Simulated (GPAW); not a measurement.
# Calculated records

## Optical response of WS2 (Tungstenite)

The structure is hexagonal, space group P6_3/mmc (No. 194). The conventional cell has a = 3.180 Å, b = 3.180 Å, c = 12.500 Å, α = 90.00°, β = 90.00°, γ = 120.00°. Nearest to W lie 6 S at 2.41 Å. Nearest to S lie 3 W at 2.41 Å. Farther neighbours and most contacts between anions are not listed.

```xyz
6
Lattice="3.1800 0.0000 0.0000 -1.5900 2.7540 0.0000 0.0000 0.0000 12.5000" Properties=species:S:1:pos:R:3 pbc="T T T"
W     1.5900    0.9180    9.3750
W     0.0000    1.8360    3.1250
S     1.5900    0.9180    4.6875
S     0.0000    1.8360   10.9375
S     1.5900    0.9180    1.5625
S     0.0000    1.8360    7.8125
```

* method: DFT, LDA, plane-wave PAW (GPAW data sets), scalar-relativistic, RPA, optical limit (and 1 further level or step)
* program: GPAW 26.7.0
* settings of one run: response mesh 12×12×3, line width 0.15 eV, local field cutoff 50 eV, cutoff 500 eV, RPA kernel
* cost: 2 runs, 16 min in all on 1 thread of Arm Neoverse V1, shared host (the runs of this entry)
* notes: The database entry behind the starting cell differs from later determinations by our own check (an axis about 1.4 % long against later determinations). In this version of GPAW the matrix elements of the optical limit are incomplete, which can lower ε − 1 by up to a tenth where first-row anions or d states rule, and shift it by more in d metals. Excitons and phonon-assisted transitions are missing; LDA gaps are as a rule too small, which pulls the onset down and ε∞ up. Distinct maxima of Im ε, read by a parabola through the highest points, lie at 3.34 eV (16), 4.59 eV (14) and 5.90 eV (9.4) for E ∥ x. Spin-orbit coupling is left out although heavy atoms are present.
* electronic dielectric constant ε∞, mean over x, y and z (by symmetry where fewer were run) (RPA): 10.3
* main peak of Im epsilon, first axis: 3.34 eV

At this level (LDA, RPA) WS2 has a mean ε∞ = 10.3 and n = 3.65 at 1550 nm (E ∥ x), and Im ε peaks at 3.3 eV (E ∥ x). On the mesh the gap is 0.97 eV and the least direct gap 1.72 eV, so on this mesh the band edges lie at different points.

[Machine, clock and banner lines and Python warnings are left out of the logs.]

[Logs are printed without paths, hosts, clocks, repeated set-up lines and the standing remarks that a program may print on its own settings, such as how far it seeks lower states.]

[Hosts, paths, dates, database ids (printed as entryN), source tags and the programs' standing remarks are cut or masked in the printed files.]
